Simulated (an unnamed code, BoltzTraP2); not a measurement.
# Band extrema and thermoelectric coefficients of Ga2AsP, part 4 of 4

Wanted: the gap, valleys, effective masses and constant-relaxation-time transport of Ga2AsP.

unnamed code; DFT PBEsol, scalar-relativistic, plane waves, PAW.

So far, gap on the ground-state mesh (eV): step 2 (a first look on a coarse mesh) 0.925; step 3 (relaxing cell and atoms, k-mesh 9×9×9, smearing width 0.02 eV) 0.956; step 4 (relaxing cell and atoms, k-mesh 9×9×9, occupations fixed) 0.955; step 6 (k-mesh 9×9×9, smearing width 0.01 eV, other band count) 0.955. Also hole density-of-states mass at 300 K (m_e): step 7 (Boltzmann transport at constant relaxation time) 0.849.

## Step 8: BoltzTraP2

BoltzTraP2 reads the same dense bands, as an independent check.

This step: DFT PBEsol, scalar-relativistic, plane waves, PAW; rigid bands, constant relaxation time (BoltzTraP2 26.3.1).

Run with:

```
btp2 -vv -n 2 interpolate -m 5 -e -0.2 -E 0.2 boltztrap.boltztrap
btp2 -vv -n 2 integrate interpolation.bt2 300:1000:300
```

Numbers of over 12 decimals in the logs are rounded to 6 here.

Output:

```text
[... loader messages cut ...]
INFO    │ successfully loaded a VASP calculation
INFO    │ Fermi energy: 0.299889
INFO    │ Number of independent second-order linear response tensors: 2
INFO    │ Nvalence (before BANDANA) = 46.0
INFO    │ BANDANA output
INFO    │ 17 0.026593 0.124792 True
INFO    │ 18 0.034224 0.235685 True
INFO    │ 19 0.127805 0.242834 True
INFO    │ 20 0.139153 0.278182 True
INFO    │ 21 0.158977 0.282332 True
INFO    │ 22 0.194936 0.282332 True
INFO    │ 23 0.317443 0.407180 True
INFO    │ 24 0.326446 0.438068 True
INFO    │ 25 0.340831 0.472304 True
INFO    │ 26 0.415087 0.492996 True
INFO    │ 27 0.418490 0.517316 True
INFO    │ 28 0.441490 0.575901 True
INFO    │ 29 0.450428 0.650618 True
INFO    │ 30 0.498285 0.654983 True
INFO    │ Nvalence (after BANDANA chops off low and high lying bands) = 12.0
INFO    │ there are 580 irreducible k points in the input
INFO    │ 2900 irreducible k points have been requested
INFO    │ 12 unique rotations
INFO    │ 34800 total k points in the sphere
INFO    │ 3051 irreducible k points have been generated
INFO    │ the interpolation took 0.978 s
INFO    │ about to save the results to <dir>
INFO    │ saving the results took 0.214 s
INFO    │ successfully loaded a BT2 calculation
INFO    │ Fermi energy: 0.299889
INFO    │ sucessfully loaded interpolation.bt2
INFO    │ rebuilding the bands took 1.99 s
INFO    │ computing the DOS took 1.1 s
INFO    │ smoothing the DOS took 0.000639 s
INFO    │ Temperatures: [300. 600. 900.]
INFO    │ Fermi level from DFT: 0.299889
INFO    │ Refined Fermi level: 0.299991
INFO    │ Intrinsic chemical potential for each T: [0.29999105 0.29999105 0.29999105]
INFO    │ Chemical potentials: [0.05300115 0.05347613 0.05395111 ... 0.62725268 0.62772766 0.62820264]
INFO    │ computing the FD moments took 0.427 s
INFO    │ trace output file: interpolation.trace
INFO    │ conductivity/seebeck output file: interpolation.condtens
INFO    │ Hall coefficient output file: interpolation.halltens
INFO    │ JSON output file: interpolation.btj
```

Elapsed: 8.5 s, on 2 threads of Intel Xeon Platinum 8488C (Sapphire Rapids), shared host; peak memory 0.98 GiB.

Resolved: 1.6 or more steps of the interpolation mesh to the thermal or Fermi wavevector, and some 400 points in the thermal shell; interpolated between the rows of .condtens and .halltens to the stated doping; y agrees with x. Transport, by row:

```
T (K)  doping (cm^-3, + holes)  mu - E_VBM (eV)  S x (uV/K)  S z (uV/K)  sigma/tau x (1/(Ω m s))  sigma/tau z (1/(Ω m s))  kappa_e/tau x (W/(m K s))  kappa_e/tau z (W/(m K s))  R_H xyz, B along z (cm³/C)  resolved by the mesh
  300                 -1.00e21            1.415       -45.4       -48.8                  1.01e20                  6.77e19                    6.99e14                    4.90e14                    -0.00576                   yes
  300                 -3.00e20            1.284       -61.7       -65.7                  3.80e19                  2.49e19                    2.73e14                    1.84e14                     -0.0191                    no
  300                 -1.00e20            1.199      -100.1       -94.7                  1.42e19                  1.02e19                    1.15e14                    7.09e13                      -0.059                    no
  300                 -3.00e19             1.13      -116.6      -150.8                  5.73e18                  3.23e18                    4.39e13                    2.60e13                      -0.192                    no
  300                 -1.00e19            1.076      -157.7      -142.7                  2.10e18                  1.18e18                    1.95e13                    1.45e13                      -0.644                    no
  300                 -1.00e18           0.9734      -213.2      -207.7                  3.04e17                  1.85e17                    2.02e12                    1.40e12                       -5.82                    no
  300                  1.00e18            0.077       498.7       502.8                  9.08e16                  3.14e16                    5.39e11                    2.21e11                        6.12                    no
  300                  1.00e19           0.0141       303.8       309.5                  9.14e17                  3.14e17                    5.45e12                    2.25e12                       0.598                    no
  300                  3.00e19          -0.0214       216.5       225.5                  2.76e18                  9.46e17                    1.65e13                    6.92e12                       0.191                    no
  300                  1.00e20          -0.0744       129.4       151.2                  9.31e18                  3.28e18                    5.67e13                    2.41e13                      0.0523                    no
  300                  3.00e20          -0.1531        70.8        93.3                  2.63e19                  1.17e19                    1.74e14                    8.14e13                      0.0151                   yes
  300                  1.00e21          -0.3047        36.1          45                  7.22e19                  4.53e19                    5.11e14                    3.19e14                     0.00455                   yes
  600                 -1.00e21            1.401       -85.7       -92.5                  9.76e19                  6.76e19                    1.36e15                    9.85e14                    -0.00572                   yes
  600                 -3.00e20            1.259      -128.4      -131.3                  3.52e19                  2.37e19                    5.07e14                    3.55e14                     -0.0197                   yes
  600                 -1.00e20            1.163        -176      -181.3                  1.35e19                  9.01e18                    2.09e14                    1.36e14                     -0.0602                   yes
  600                 -3.00e19            1.077      -231.6      -243.5                  4.67e18                  2.95e18                    8.18e13                    5.25e13                       -0.21                    no
  600                 -1.00e19            1.008      -285.6      -294.5                  1.72e18                  1.08e18                    3.47e13                    2.29e13                      -0.661                    no
  600                 -1.00e18           0.8784      -441.9      -444.6                  1.92e17                  1.21e17                    4.17e12                    2.86e12                       -6.76                    no
  600                  1.00e18           0.2179       592.8       623.8                  8.85e16                  3.55e16                    9.71e11                    4.89e11                        5.25                   yes
  600                  1.00e19           0.0968       395.4       426.8                  8.84e17                  3.56e17                    9.74e12                    4.91e12                       0.521                   yes
  600                  3.00e19           0.0356       302.9         335                  2.64e18                  1.08e18                    2.94e13                    1.48e13                       0.171                   yes
  600                  1.00e20          -0.0411       206.1       239.3                  8.69e18                  3.73e18                    9.92e13                    5.00e13                      0.0494                   yes
  600                  3.00e20          -0.1343       129.1       159.2                  2.47e19                  1.22e19                    3.02e14                    1.58e14                      0.0154                   yes
  600                  1.00e21          -0.2947          71        84.8                  7.06e19                  4.45e19                    9.57e14                    5.80e14                     0.00456                   yes
  900                 -1.00e21            1.379      -122.1      -131.8                  9.48e19                  6.73e19                    1.93e15                    1.45e15                     -0.0056                   yes
  900                 -3.00e20             1.22      -181.4      -188.9                  3.29e19                  2.25e19                    6.98e14                    5.07e14                     -0.0198                   yes
  900                 -1.00e20            1.107      -244.3      -253.2                  1.22e19                  8.15e18                    2.77e14                    1.93e14                     -0.0617                   yes
  900                 -3.00e19           0.9993        -322      -332.6                  3.94e18                  2.60e18                    9.87e13                    6.78e13                      -0.215                   yes
  900                 -1.00e19           0.9084      -401.6      -412.3                  1.37e18                  8.98e17                    3.67e13                    2.52e13                      -0.662                   yes
  900                 -1.00e18           0.7276      -578.1      -591.1                  1.44e17                  9.36e16                    6.25e12                    3.87e12                       -6.54                   yes
  900                  1.00e18           0.3824       616.1       637.6                  8.53e16                  4.04e16                    5.28e12                    3.41e12                         4.5                   yes
  900                  1.00e19           0.2033       451.1       485.7                  8.25e17                  3.90e17                    1.38e13                    7.54e12                       0.496                   yes
  900                  3.00e19            0.115         358       392.5                  2.46e18                  1.18e18                    4.05e13                    2.20e13                       0.164                   yes
  900                  1.00e20           0.0109       258.5       291.9                  8.09e18                  3.99e18                    1.35e14                    7.37e13                      0.0485                   yes
  900                  3.00e20          -0.1026         175       204.1                  2.32e19                  1.25e19                    4.06e14                    2.27e14                      0.0157                   yes
  900                  1.00e21          -0.2781         102       118.1                  6.86e19                  4.36e19                    1.29e15                    8.09e14                     0.00466                   yes
```

Where its mesh resolves the carriers it lies within 1 µV/K of the own sums, in the mean over directions.

## Step 9: Outcome

| Quantity | Value |
| --- | --- |
| gap | 0.955 eV, direct |
| valence-band maximum | Γ |
| conduction-band minimum | Γ |
| electron masses (mₑ) | 0.0753, 0.0753, 0.0878 |
| hole masses along [100], from the top branch down (mₑ) | 0.489, 0.053, 0.805 |
| hole masses along [001], from the top branch down (mₑ) | 0.895, 0.895, 0.0545 |
| Seebeck coefficient at 300 K, n-type 1e19 cm⁻³ (x, y, z) | -135, -135, -142 µV/K |
| Seebeck coefficient at 300 K, p-type 1e19 cm⁻³ (x, y, z) | 305, 305, 312 µV/K |

In words: Ga2AsP has a direct gap of 0.96 eV at this level, from Γ to Γ, with conductivity masses of 0.079 mₑ (from the curvature) for electrons and 0.40 mₑ (thermal average) for holes. It turns non-parabolic quickly (1.8 per eV), so the mass rises with filling. A second conduction valley lies only 0.158 eV higher and fills at high doping or temperature. The valence top is 2-fold degenerate, so holes have several branches whose masses depend on direction. At 1e20 cm⁻³ and 300 K the power factor over τ is about equal for electrons and holes. At low doping and high temperature, carriers excited across this gap cut the Seebeck coefficient and raise the Lorenz number. BoltzTraP2 and the finer own interpolation differ by 0 µV/K in the median over 24 shared points, 1 at most. Between 1e17 and 1e18 cm⁻³ the Seebeck coefficient of holes falls by 198 µV/K, the (k/e) ln 10 = 198 µV/K a decade of a non-degenerate gas. At 300 K and 1e18 cm⁻³ the electrons give a Lorenz number of 2.61e-8 V²/K², against 1.86e-8 for one parabolic band: non-parabolic or further bands raise it, and so does an edge that the interpolation resolves poorly, so the value is rough. Semilocal functionals usually give gaps that are too small, and light masses that are too light along with them. Spin–orbit coupling is left out, which can shift and split bands of the heavier elements.

[Launcher and loader lines and one remark on files are left out of these logs.]

[Logs are printed without paths, hosts, clocks, repeated set-up lines and the standing remarks that a program may print on its own settings, such as how far it seeks lower states.]

[Hosts, paths, dates, database ids (printed as entryN), source tags and the programs' standing remarks are cut or masked in the printed files.]
